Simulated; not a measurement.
## The substitutional impurity Cu_Mg in MgF2 (P4_2/mnm) at charge 0

How does the lattice of MgF2 (P4_2/mnm) respond to Cu_Mg at charge 0, and which states lie at the filling edge? The model is a cell of 72 host atoms with 1 Mg taken out and 1 Cu put in.

Main program and level: unnamed code; plane-wave PAW DFT, PBEsol; relaxation and single points of a defect supercell.

### 1. Set-up

The cell holds 72 atoms: 23 Mg, 48 F and 1 Cu. Its edges and angles: a = 9.279 Å, b = 9.279 Å, c = 9.191 Å, α = 90.0°, β = 90.0°, γ = 90.0°. It derives from MgF2 (space group P4_2/mnm). Nearest the centre at fractional (0.500, 0.500, 0.667): Cu68 at 0.00 Å, F15 at 1.99 Å, F71 at 1.99 Å, F28 at 2.00 Å, F54 at 2.00 Å, F34 at 2.00 Å, F48 at 2.00 Å, Mg62 at 3.06 Å.

Screening for the image-charge correction: ε∞ = (2.03, 2.03, 2.06), ε0 = (5.73, 5.73, 4.84), from a response run on this crystal (DFPT, PBEsol) at that run's own cell.

The cell's shortest repeat is 9.2 Å.

The total moment is held at 1 μB.

### 2. Relaxing the atoms, PBEsol

Each atom starts 0.05 Å or so off its site in a random direction: a symmetric start keeps its symmetry, and would miss off-centre moves and Jahn–Teller distortions. Forces are taken at one point at (¼, ¼, ¼). The electron count is odd, so at least one spin is unpaired; this run locks the moment at 1 μB.

A first try with fixed occupations did not converge (196 cycles in all, 7 min). This run has a Fermi–Dirac width of 0.01 eV.

q0_M1.relax_smeared/input.yaml reads:

```yaml
crystal:
  lattice:
    - [9.27873723, 0.0, 0.0]
    - [0.0, 9.27873723, 0.0]
    - [0.0, 0.0, 9.19092355]
  atoms:
    - { symbol: Mg, position: [0.25, 0.25, 0.16666667] }
    - { symbol: Mg, position: [0.0, 0.0, 0.0] }
    - { symbol: F, position: [0.34826869, 0.34826869, 0.0] }
    - { symbol: F, position: [0.40173131, 0.09826869, 0.16666667] }
    - { symbol: F, position: [0.15173131, 0.15173131, 0.0] }
    - { symbol: F, position: [0.09826869, 0.40173131, 0.16666667] }
    - { symbol: Mg, position: [0.25, 0.25, 0.5] }
    - { symbol: Mg, position: [0.0, 0.0, 0.33333333] }
    - { symbol: F, position: [0.34826869, 0.34826869, 0.33333333] }
    - { symbol: F, position: [0.40173131, 0.09826869, 0.5] }
    - { symbol: F, position: [0.15173131, 0.15173131, 0.33333333] }
    - { symbol: F, position: [0.09826869, 0.40173131, 0.5] }
    - { symbol: Mg, position: [0.25, 0.25, 0.83333333] }
    - { symbol: Mg, position: [0.0, 0.0, 0.66666667] }
    - { symbol: F, position: [0.34826869, 0.34826869, 0.66666667] }
    - { symbol: F, position: [0.40173131, 0.09826869, 0.83333333] }
    - { symbol: F, position: [0.15173131, 0.15173131, 0.66666667] }
    - { symbol: F, position: [0.09826869, 0.40173131, 0.83333333] }
    - { symbol: Mg, position: [0.25, 0.75, 0.16666667] }
    - { symbol: Mg, position: [0.0, 0.5, 0.0] }
    - { symbol: F, position: [0.34826869, 0.84826869, 0.0] }
    - { symbol: F, position: [0.40173131, 0.59826869, 0.16666667] }
    - { symbol: F, position: [0.15173131, 0.65173131, 0.0] }
    - { symbol: F, position: [0.09826869, 0.90173131, 0.16666667] }
    - { symbol: Mg, position: [0.25, 0.75, 0.5] }
    - { symbol: Mg, position: [0.0, 0.5, 0.33333333] }
    - { symbol: F, position: [0.34826869, 0.84826869, 0.33333333] }
    - { symbol: F, position: [0.40173131, 0.59826869, 0.5] }
    - { symbol: F, position: [0.15173131, 0.65173131, 0.33333333] }
    - { symbol: F, position: [0.09826869, 0.90173131, 0.5] }
    - { symbol: Mg, position: [0.25, 0.75, 0.83333333] }
    - { symbol: Mg, position: [0.0, 0.5, 0.66666667] }
    - { symbol: F, position: [0.34826869, 0.84826869, 0.66666667] }
    - { symbol: F, position: [0.40173131, 0.59826869, 0.83333333] }
    - { symbol: F, position: [0.15173131, 0.65173131, 0.66666667] }
    - { symbol: F, position: [0.09826869, 0.90173131, 0.83333333] }
    - { symbol: Mg, position: [0.75, 0.25, 0.16666667] }
    - { symbol: Mg, position: [0.5, 0.0, 0.0] }
    - { symbol: F, position: [0.84826869, 0.34826869, 0.0] }
    - { symbol: F, position: [0.90173131, 0.09826869, 0.16666667] }
    - { symbol: F, position: [0.65173131, 0.15173131, 0.0] }
    - { symbol: F, position: [0.59826869, 0.40173131, 0.16666667] }
    - { symbol: Mg, position: [0.75, 0.25, 0.5] }
    - { symbol: Mg, position: [0.5, 0.0, 0.33333333] }
    - { symbol: F, position: [0.84826869, 0.34826869, 0.33333333] }
    - { symbol: F, position: [0.90173131, 0.09826869, 0.5] }
    - { symbol: F, position: [0.65173131, 0.15173131, 0.33333333] }
    - { symbol: F, position: [0.59826869, 0.40173131, 0.5] }
    - { symbol: Mg, position: [0.75, 0.25, 0.83333333] }
    - { symbol: Mg, position: [0.5, 0.0, 0.66666667] }
    - { symbol: F, position: [0.84826869, 0.34826869, 0.66666667] }
    - { symbol: F, position: [0.90173131, 0.09826869, 0.83333333] }
    - { symbol: F, position: [0.65173131, 0.15173131, 0.66666667] }
    - { symbol: F, position: [0.59826869, 0.40173131, 0.83333333] }
    - { symbol: Mg, position: [0.75, 0.75, 0.16666667] }
    - { symbol: Mg, position: [0.5, 0.5, 0.0] }
    - { symbol: F, position: [0.84826869, 0.84826869, 0.0] }
    - { symbol: F, position: [0.90173131, 0.59826869, 0.16666667] }
    - { symbol: F, position: [0.65173131, 0.65173131, 0.0] }
    - { symbol: F, position: [0.59826869, 0.90173131, 0.16666667] }
    - { symbol: Mg, position: [0.75, 0.75, 0.5] }
    - { symbol: Mg, position: [0.5, 0.5, 0.33333333] }
    - { symbol: F, position: [0.84826869, 0.84826869, 0.33333333] }
    - { symbol: F, position: [0.90173131, 0.59826869, 0.5] }
    - { symbol: F, position: [0.65173131, 0.65173131, 0.33333333] }
    - { symbol: F, position: [0.59826869, 0.90173131, 0.5] }
    - { symbol: Mg, position: [0.75, 0.75, 0.83333333] }
    - { symbol: Cu, position: [0.5, 0.5, 0.66666667], spin: 1.0 }
    - { symbol: F, position: [0.84826869, 0.84826869, 0.66666667] }
    - { symbol: F, position: [0.90173131, 0.59826869, 0.83333333] }
    - { symbol: F, position: [0.65173131, 0.65173131, 0.66666667] }
    - { symbol: F, position: [0.59826869, 0.90173131, 0.83333333] }
  host:
    repeats: [2, 2, 3]
    atoms:
      - { symbol: Mg, position: [0.5, 0.5, 0.5] }
      - { symbol: Mg, position: [0.0, 0.0, 0.0] }
      - { symbol: F, position: [0.69653738, 0.69653738, 0.0] }
      - { symbol: F, position: [0.80346262, 0.19653738, 0.5] }
      - { symbol: F, position: [0.30346262, 0.30346262, 0.0] }
      - { symbol: F, position: [0.19653738, 0.80346262, 0.5] }
basis:
  ecutwfc: 420
  xc_grid: 2
hamiltonian:
  xc: pbesol
  pseudopotentials: { kind: paw, paw: { folder: soft_1 }, xc_functional: pbe }
kpoints:
  mp_grid: { grid: [1, 1, 1], shift: [0.25, 0.25, 0.25] }
magnetization:
  spin_polarized: true
  initial_magnetization: 1
  spin_locking: { lock_magnetization: hard }
scf:
  occupations: { method: fermi_dirac, width: 0.01 }
  max_iter: 80
output:
  forces: true
  charged_corrections:
    epsilon: [2.03, 2.03, 2.06]
    static_epsilon: [5.73, 5.73, 4.84]
    defect_position: [0.5, 0.5, 0.666667]
relax:
  f_tol: 0.02
  max_steps: 80
  random_displacement: { amplitude: 0.05, seed: 8519 }
checkpoint:
  write: "../q0_M1.relax_smeared.run"
  compress: false
  write_wavefunctions: true
  write_every: 100000
```

The run is started by

```bash
dft run input.yaml --threads 4 --pin off --max-ram 15073MiB --backend cpu --events-out ev --progress --plain --runs-dir out
```

Numbers of over 12 decimals in the logs are rounded to 6 here.

Output:

```text
[... repeated set-up lines and file paths are left out, and long positions are rounded to six places ...]
Engine: dft, aarch64-unknown-linux-gnu
Pseudopotentials: kind: paw
Pseudopotential: Mg, paw, valence charge 10, recommended cutoff 420 eV (normal), soft_1/Mg.paw
Pseudopotential: F, paw, valence charge 7, recommended cutoff 420 eV (normal), soft_1/F.paw
Pseudopotential: Cu, paw, valence charge 19, recommended cutoff 420 eV (normal), soft_1/Cu.paw
Functional definition: PBEsol
  exchange = pbesol_x
  correlation = pbesol_c
Crystal: 72 atoms, lattice volume = 791.292 Å³
Basis set: ecut = 420 eV, 15483 PW (Γ), exchange–correlation on 128×128×128 points (8 copies of the dense FFT grid, shifted against one another)
Bands: 365, of which v1, the nominal top of the filled ones, is band 293 counted from 1 (292 counted from 0)
Symmetry: 1 space group operations
k-points: 1
Non-local potential: Mg, projectors of the file, l = 0: 3, l = 1: 2, l = 2: 1
Non-local potential: F, projectors of the file, l = 0: 2, l = 1: 2, l = 2: 1
Non-local potential: Cu, projectors of the file, l = 0: 3, l = 1: 2, l = 2: 3, l = 3: 1
PAW form: soft (Blöchl's): semilocal exchange-correlation on the pseudo side does not see the compensation charge
PAW frozen core: Mg, regenerated for the run's functional, and the local potential with it (the file was generated under x = pbe(κ = 0.804, μ = 0.219515), c = pbe(β = 0.066725))
PAW frozen core: F, regenerated for the run's functional, and the local potential with it (the file was generated under x = pbe(κ = 0.804, μ = 0.219515), c = pbe(β = 0.066725))
PAW frozen core: Cu, regenerated for the run's functional, and the local potential with it (the file was generated under x = pbe(κ = 0.804, μ = 0.219515), c = pbe(β = 0.066725))
PAW one-centre angular grid: Mg, 110 points (default); XC on 64 Gauss nodes
PAW one-centre angular grid: F, 110 points (default); XC on 64 Gauss nodes
PAW one-centre angular grid: Cu, 590 points (default); XC on 64 Gauss nodes
Initial density: superposition of atomic densities (chi_scale 0.1, normalization cell, long waves kept (reshape's long-wave potential 0.27 eV rms))
Starting moments: Σ|m| = 1 μB on 1 of 72 sites
Initial wavefunctions: pseudopotential atomic-orbital guess
Functional: x = pbesol(κ = 0.804, μ = 0.123457), c = pbesol(β = 0.046)
SCF iter   1: F=—  HF=-89133.083327 eV  |F-HF|=—  |Δ(HF+E_count)|=         —  Δρ=8.10e-2 (↑6.02e-2 ↓8.10e-2)  dr2=1.06e2  dr2_m=2.57e0  M=1.000 μB ∫|m|=1.041 μB  β_m=0.30  ethr=3.10e-3  ⟨swp⟩=6.0  Hψ=2834  notcnv=0  defer=35
preconditioner: auto → Resta (q_TF=auto, 2.594 Å⁻¹)  ε∞=3.1  [insulator: Δε(μ)=0.183 eV  Ē_g=18.246 eV  σ=0.010 eV  W_gap=1.00  n_scr=250 (ndim 8)  ℏωp=26.2 eV  f_vac=0.007  D(μ)=0.02/eV (n_scr^D=0)  ε∞_Penn≈3.1]
spin=Collinear: Resta preconditioning applied to the charge; magnetization (m = ρ↑ − ρ↓) channel mixes plain (no charge-response kernel on spin).
SCF iter   2: F=—  HF=-89107.935255 eV  |F-HF|=—  |Δ(HF+E_count)|=    2.51e1  Δρ=3.55e-2 (↑3.32e-2 ↓3.55e-2)  dr2=2.79e1  dr2_m=2.41e-1  M=1.000 μB ∫|m|=1.060 μB  β_m=0.39  ethr=3.10e-3  ⟨swp⟩=3.0  Hψ=1449  notcnv=0  defer=136
SCF iter   3: F=—  HF=-89101.782721 eV  |F-HF|=—  |Δ(HF+E_count)|=    6.15e0  Δρ=2.25e-2 (↑1.70e-2 ↓2.25e-2)  dr2=9.31e0  dr2_m=3.86e-1  M=1.000 μB ∫|m|=1.069 μB  β_m=0.46  ethr=3.10e-3  ⟨swp⟩=2.0  Hψ=1434  notcnv=0  defer=136
SCF iter   4: F=—  HF=-89100.597471 eV  |F-HF|=—  |Δ(HF+E_count)|=    1.19e0  Δρ=1.59e-2 (↑7.42e-3 ↓1.59e-2)  dr2=2.55e0  dr2_m=3.24e-1  M=1.000 μB ∫|m|=1.085 μB  β_m=0.47  ethr=1.59e-3  ⟨swp⟩=2.0  Hψ=1018  notcnv=0  defer=136
SCF iter   5: F=—  HF=-89100.259354 eV  |F-HF|=—  |Δ(HF+E_count)|=   3.38e-1  Δρ=1.01e-2 (↑3.61e-3 ↓1.01e-2)  dr2=6.75e-1  dr2_m=1.43e-1  M=1.000 μB ∫|m|=1.082 μB  β_m=0.69  ethr=4.36e-4  ⟨swp⟩=2.5  Hψ=1429  notcnv=0  defer=136
SCF iter   6: F=—  HF=-89100.277470 eV  |F-HF|=—  |Δ(HF+E_count)|=   1.81e-2  Δρ=1.79e-2 (↑1.88e-3 ↓1.79e-2)  dr2=6.15e-1  dr2_m=5.88e-1  M=1.000 μB ∫|m|=1.068 μB  β_m=0.51  ethr=1.15e-4  ⟨swp⟩=3.0  Hψ=1192  notcnv=0  defer=136
SCF iter   7: F=—  HF=-89100.202495 eV  |F-HF|=—  |Δ(HF+E_count)|=   7.50e-2  Δρ=1.29e-2 (↑1.12e-3 ↓1.29e-2)  dr2=3.22e-1  dr2_m=3.04e-1  M=1.000 μB ∫|m|=1.056 μB  β_m=0.65  ethr=1.05e-4  ⟨swp⟩=2.0  Hψ=1143  notcnv=0  defer=136
SCF iter   8: F=—  HF=-89100.200695 eV  |F-HF|=—  |Δ(HF+E_count)|=   1.80e-3  Δρ=7.38e-3 (↑1.31e-3 ↓7.38e-3)  dr2=1.28e-1  dr2_m=9.80e-2  M=1.000 μB ∫|m|=1.055 μB  β_m=0.48  ethr=5.50e-5  ⟨swp⟩=2.0  Hψ=900  notcnv=0  defer=136
SCF iter   9: F=—  HF=-89100.191869 eV  |F-HF|=—  |Δ(HF+E_count)|=   8.83e-3  Δρ=5.73e-3 (↑5.37e-4 ↓5.73e-3)  dr2=6.41e-2  dr2_m=6.09e-2  M=1.000 μB ∫|m|=1.057 μB  β_m=0.74  ethr=2.19e-5  ⟨swp⟩=2.0  Hψ=1409  notcnv=0  defer=136
SCF iter  10: F=—  HF=-89100.196745 eV  |F-HF|=—  |Δ(HF+E_count)|=   4.88e-3  Δρ=8.92e-3 (↑3.22e-4 ↓8.92e-3)  dr2=1.64e-1  dr2_m=1.44e-1  M=1.000 μB ∫|m|=1.050 μB  β_m=0.65  ethr=1.10e-5  ⟨swp⟩=2.0  Hψ=1188  notcnv=0  defer=136  recentre
SCF iter  11: F=—  HF=-89100.199140 eV  |F-HF|=—  |Δ(HF+E_count)|=   2.40e-3  Δρ=6.93e-3 (↑3.10e-4 ↓6.93e-3)  dr2=9.51e-2  dr2_m=8.80e-2  M=1.000 μB ∫|m|=1.065 μB  β_m=0.64  ethr=1.10e-5  ⟨swp⟩=2.0  Hψ=1311  notcnv=0  defer=136
[...]
SCF iter  16: F=—  HF=-89100.191799 eV  |F-HF|=—  |Δ(HF+E_count)|=   4.81e-7  Δρ=1.68e-4 (↑6.12e-6 ↓1.68e-4)  dr2=6.00e-5  dr2_m=5.07e-5  M=1.000 μB ∫|m|=1.048 μB  β_m=0.44  ethr=8.97e-9  ⟨swp⟩=2.0  Hψ=1156  notcnv=0  defer=136
SCF iter  17: F=-89100.191796 eV  HF=-89100.191796 eV  |F-HF|=1.91e-7  |Δ(HF+E_count)|=   2.70e-6  Δρ=1.29e-5 (↑1.42e-6 ↓1.29e-5)  dr2=3.80e-7  dr2_m=3.10e-7  M=1.000 μB ∫|m|=1.049 μB  ethr=1.71e-9  ⟨swp⟩=2.0  Hψ=1917  notcnv=0
SCF 1 converged in 17 iterations: F = -89100.191796 eV  dr2 = 3.80e-7
  greatest PAW one-centre occupation: 1.000 electrons in one spin orbital (limit 2), on the Cu atom at site 67 (counted from 0), in its partial waves of l = 0
relax step   1: F+E_penalty+E_count = -89100.19179576 eV  Δ(F+E_penalty+E_count) = +0.000e0 eV  max|allowed force component| = 9.235e-1 eV/Å  Δτ_max = 0.0000 Å  (17 SCF iters, dr2 threshold 1.00e-5 eV, accepted)
[...]
relax step   2: F+E_penalty+E_count = -89100.60097535 eV  Δ(F+E_penalty+E_count) = -4.092e-1 eV  max|allowed force component| = 6.514e-1 eV/Å  Δτ_max = 0.0356 Å  (9 SCF iters, dr2 threshold 5.33e-5 eV, accepted)
relax step   3: F+E_penalty+E_count = -89100.87703444 eV  Δ(F+E_penalty+E_count) = -2.761e-1 eV  max|allowed force component| = 7.339e-1 eV/Å  Δτ_max = 0.1733 Å  (8 SCF iters, dr2 threshold 2.65e-5 eV, accepted)
relax step   4: F+E_penalty+E_count = -89100.99897849 eV  Δ(F+E_penalty+E_count) = -1.219e-1 eV  max|allowed force component| = 7.196e-2 eV/Å  Δτ_max = 0.1326 Å  (7 SCF iters, dr2 threshold 1.00e-4 eV, accepted)
[...]
relax step   5: F+E_penalty+E_count = -89101.00069591 eV  Δ(F+E_penalty+E_count) = -1.717e-3 eV  max|allowed force component| = 5.055e-3 eV/Å  Δτ_max = 0.0203 Å  (9 SCF iters, accepted)
NSCF: frozen V_eff on 1 k-points
the band table was solved once a step of the walk had ended and its energy, with any forces and stress, was formed, with the checks that follow a solve (2735 applications of the Hamiltonian). They found nothing against the state; [...]
SCF converged after 9 iterations
Stability checked in part: among states of this total moment the steps that led to this state did not find it unstable. No probe was made; neither looks for a lower state of another moment (fixed_total_moment; see scf.lower_state_search)
Magnetization: 1.0000 μB (293.0000 up, 292.0000 down)
Absolute magnetization: 1.0686 μB (∫|ρ↑−ρ↓|, with the PAW one-centre terms)
Spin contamination: 0.0006 ħ² per cell (⟨S²⟩ above its minimum at these occupations)
Per-site moments (μB) at R_I (Å): [(-1.5408448855832582e-6, 0.820931), (3.2446143935478527e-7, 0.821160), (2.3585018931859883e-5, 0.821449), [... 69 left out ...]
Free energy (F): -89101.000696 eV
Harris-Foulkes:  -89101.000696 eV  (|F-HF|=2.18e-10)
Internal energy: -89101.000623 eV  (E = F + TS)
E sigma→0 (E₀):  -89101.000660 eV
Entropy (-TS):   -0.000073 eV (-0.001 meV/atom)
Fermi energy:    4.781002 (↑ 6.930881, ↓ 4.781002) eV
--- Per-component energies (eV) ---
  E_band       = -10083.274744
  E_kinetic    = 11426.323279
  E_local      = -70840.219046  (includes V_loc(G=0)·N_el)
  E_nonlocal   = 9585.308701
  E_hartree    = 25277.294958
  E_xc         = -4345.655451
  E_vxc        = -5613.145145  (∫ρ·V_xc dr)
  E_paw        = -17957.262385  (= ΣΔE_a)
  E_vpaw       = -5196.164472  (= ΣTr[D̂ρ^β])
  E_aug_tail   = 0.031754  (compensation charges beyond the density's cutoff)
  E_ewald      = -42250.419718
  E_core_change = 3.597284  (= ΣΔE_core)
  E_smearing   = -0.000073  (= −TS)
  E_closure    = 0.000000  (closes the sum)
  Σ components = -89101.000696   (vs F -89101.000696, Δ=0.00e0)
--- Forces (eV/Å), atoms counted from 1 ---
  atom   1  Mg     0.00011646    -0.00000697    -0.00015936
  atom   2  Mg    -0.00061718     0.00027524     0.00153672
  [... 12 atoms left out ...]
  atom  15  F      0.00309204     0.00346491    -0.00002155
  [... 12 atoms left out ...]
  atom  28  F     -0.00146949     0.00211384    -0.00505552
  [... 5 atoms left out ...]
  atom  34  F      0.00177771    -0.00132813    -0.00302240
  atom  35  F     -0.00039447    -0.00167482     0.00056102
  [... 12 atoms left out ...]
  atom  48  F     -0.00194355     0.00159399     0.00322458
  [... 5 atoms left out ...]
  atom  54  F      0.00151594    -0.00175150     0.00439487
  [... 1 atom left out ...]
  atom  56  Mg     0.00309687    -0.00283644    -0.00179279
  [... 5 atoms left out ...]
  atom  62  Mg    -0.00306062     0.00289683     0.00249937
  [... 5 atoms left out ...]
  atom  68  Cu     0.00038227    -0.00046761     0.00024027
  [... 2 atoms left out ...]
  atom  71  F     -0.00327448    -0.00386924    -0.00023823
  [... 1 atom left out ...]
  max |Σ_I F_I| component: 6.46e-6 eV/Å
--- Band table (eV) ---
  k-point 0 ↑: bands = ["-107.5874", "-68.2420", "-68.2419", "-68.2410", [... 357 left out ...] "17.8335", "17.9193", "17.9602", "17.9968"]
  k-point 0 ↓: bands = ["-106.5977", "-68.2418", "-68.2417", "-68.2408", [... 357 left out ...] "17.8371", "17.9219", "17.9627", "18.0042"]
--- Relaxed structure (5 steps of the walk, 5 accepted, 0 SCFs on fresh bases) ---
  F+E_penalty+E_count = -89101.00069591 eV   max|allowed force component| = 5.055e-3 eV/Å
  atoms:
    - { symbol: Mg, position: [0.249055, 0.249425, 0.166712] }
    - { symbol: Mg, position: [-0.000811, -0.000273, 0.000146] }
    [... 12 atoms left out ...]
    - { symbol: F, position: [0.351063, 0.351383, 0.666715] }
    [... 12 atoms left out ...]
    - { symbol: F, position: [0.394778, 0.604022, 0.485120] }
    [... 5 atoms left out ...]
    - { symbol: F, position: [0.403150, 0.595694, 0.831478] }
    - { symbol: F, position: [0.150227, 0.652061, 0.665765] }
    [... 12 atoms left out ...]
    - { symbol: F, position: [0.595385, 0.403581, 0.501944] }
    [... 5 atoms left out ...]
    - { symbol: F, position: [0.603744, 0.395234, 0.848302] }
    [... 1 atom left out ...]
    - { symbol: Mg, position: [0.501222, 0.497688, 0.001142] }
    [... 5 atoms left out ...]
    - { symbol: Mg, position: [0.497318, 0.501589, 0.332269] }
    [... 5 atoms left out ...]
    - { symbol: Cu, position: [0.499265, 0.499650, 0.666707] }
    [... 2 atoms left out ...]
    - { symbol: F, position: [0.647475, 0.647911, 0.666716] }
    [... 1 atom left out ...]
```

Run time: 3.3 min. Hardware: 4 threads of Arm Neoverse V1, shared host; peak memory 3.2 GiB; 13 min of CPU time.

Relaxation path:

```
step  energy less that of the first step (eV)  largest force component (eV/Å)
   1                                   0.0000                          0.9235
   2                                  -0.4092                          0.6514
   3                                  -0.6852                          0.7339
   4                                  -0.8072                          0.0720
   5                                  -0.8089                          0.0051
```

The atoms that moved most (Å, from the sites as typed, ahead of the random displacement, the mean shift of all atoms taken out):

```
atom      dx      dy      dz  length
 F28  -0.058   0.057  -0.137   0.159
 F54   0.058  -0.057   0.137   0.159
 F29  -0.042   0.031  -0.023   0.057
 F39   0.042  -0.031   0.023   0.057
 F41   0.031  -0.042   0.023   0.056
 F27  -0.031   0.042  -0.023   0.056
 F15   0.033   0.032   0.000   0.046
 F71  -0.033  -0.032   0.000   0.046
```

The largest force component ends at 0.0051 eV/Å, within the tolerance of 0.02 eV/Å. The energy fell by 0.81 eV, counted from the randomly displaced start.

Neighbours of Cu68 at the end:

```
atom  distance (Å)
 F15         1.945
 F71         1.945
 F34         1.971
 F48         1.971
 F28         2.159
 F54         2.160
Mg56         3.074
Mg62         3.074
```

(Continued in part 2 of 2.)

[Logs are printed without paths, hosts, clocks, repeated set-up lines and the standing remarks that a program may print on its own settings, such as how far it seeks lower states.]

[Hosts, paths, dates, database ids (printed as entryN), source tags and the programs' standing remarks are cut or masked in the printed files.]

[A defect's name tells the site on which it was built; relaxed atoms can leave that site.]

[For some hosts the program warned that the k-mesh of the response run may be too coarse for force constants and the static dielectric constant; such warnings are not shown here.]
